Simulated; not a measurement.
Records of electronic-structure calculations.

### Lattice dynamics of Sr3SnO (Pm-3m)

Symmetry: Pm-3m, No. 221, cubic system. The conventional cell has a = 5.092 Å, b = 5.092 Å, c = 5.092 Å, α = 90.00°, β = 90.00°, γ = 90.00°. Nearest to Sr lie 2 O at 2.55 Å. Nearest to Sn lie 12 Sr at 3.60 Å. Nearest to O lie 6 Sr at 2.55 Å. Farther neighbours and most contacts between anions are not listed.

```
method                                                  : DFT PBEsol, scalar-relativistic, plane waves, PAW; PAW set soft_1
program                                                 : unnamed code
settings of one run                                     : cutoff 420 eV, 8×8×8 k-mesh, 2×2×2 q-mesh, Methfessel-Paxton occupations, smearing width 0.2 eV, PAW set soft 1
cost                                                    : 2 runs, 5.6 min in all on 4 threads of Arm Neoverse V2, shared host (the runs of this entry)
notes                                                   : With no gap, or one that is small against the smearing, the frequencies hang on the k mesh and the smearing, most of all near Kohn anomalies. Spin-orbit coupling is left out, which can matter for the heavy elements here. The PAW files were made for PBE and serve the other functionals too. These are harmonic frequencies at zero temperature: anharmonic shifts, linewidths and thermal expansion are left out.
space group (within 0.01 Å)                             : Pm-3m
volume per atom                                         : 26.4 Å³
electronic character                                    : no gap on this mesh
highest optical mode at the zone centre (no LO-TO term) : 247 cm⁻¹
lowest optical zone-centre mode                         : 85.5 cm⁻¹
lowest mode on the q mesh (acoustic modes at Γ apart)   : 29.8 cm⁻¹
highest frequency on the path or at a solved wavevector : 346 cm⁻¹
zero-point energy per atom                              : 26 meV
heat capacity at 300 K                                  : 23.8 J/(mol atoms K)
vibrational entropy at 300 K                            : 39.6 J/(mol atoms K)
Debye temperature (second moment)                       : 302 K
imaginary modes on the 2×2×2 q mesh                     : none
```

The structure is a minimum as far as tested: no mode is imaginary at the 4 irreducible wavevectors of the 2×2×2 mesh, and the softest away from the acoustic zeros lies at 30 cm⁻¹. The optical modes at Γ span 85 to 247 cm⁻¹.

[Logs are printed without paths, hosts, clocks, repeated set-up lines and the standing remarks that a program may print on its own settings, such as how far it seeks lower states.]

[Hosts, paths, dates, database ids (printed as entryN), source tags and the programs' standing remarks are cut or masked in the printed files.]
